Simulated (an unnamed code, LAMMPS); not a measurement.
**What do other settings change for amorphous 57SiO2-30PbO-13Na2O (mol %) (62 atoms)?**

Density of this cell: 4.53 g/cm³. The cell holds 62 atoms: 13 Si, 7 Pb, 6 Na and 36 O. Its edges and angles: a = 9.754 Å, b = 9.754 Å, c = 9.754 Å, α = 90.0°, β = 90.0°, γ = 90.0°. 62 atoms (13 Si, 7 Sr, 6 Na, 36 O) placed at random at 3.1 g/cm³, melted at 5000 K for 10 ps at fixed volume with the Morse and Coulomb pair potential with partial charges (Pedone, Malavasi, Menziani, Cormack and Segre, J. Phys. Chem. B 110, 11780 (2006)). Quenched from 5000 K to 300 K at 10 K/ps and fixed volume, held 5 ps, then minimised at fixed cell. Then Sr was replaced by Pb and the cell scaled by 1.008 (the potential has no terms for the new elements, so the cell is a start for a DFT relaxation).

Geometry: as built.

Reference run: Kohn-Sham DFT, PBE, PAW (set soft_2), plane waves (unnamed code), cutoff 420 eV, k-mesh 2×2×2, gaussian smearing of 0.025 eV.

```
r.m.s. force component                           : 0.8575 eV/Å
pressure                                         : 2.829 GPa
gap (highest filled to lowest empty level) : 2.061 eV
SCF cycles                                       : 10
time                                             : 52 s on 4 threads of AMD EPYC 9R14 (Zen 4), shared host
```

Variants, in no order:
A. Γ point alone
B. cutoff 500 eV
C. functional BLYP
D. k-mesh 3×3×3

**Question.** Rank the variants by how far their forces lie from the reference's, least first.

D, B, A, C.

```csv
variant,"Δ force, r.m.s. (meV/Å)",share of r.m.s. force (%)
D. k-mesh 3×3×3,0.057,0.0067
B. cutoff 500 eV,0.344,0.0401
A. Γ point alone,13.3,1.55
C. functional BLYP,39.4,4.59
```

[Logs are printed without paths, hosts, clocks, repeated set-up lines and the standing remarks that a program may print on its own settings, such as how far it seeks lower states.]

[Hosts, paths, dates, database ids (printed as entryN), source tags and the programs' standing remarks are cut or masked in the printed files.]
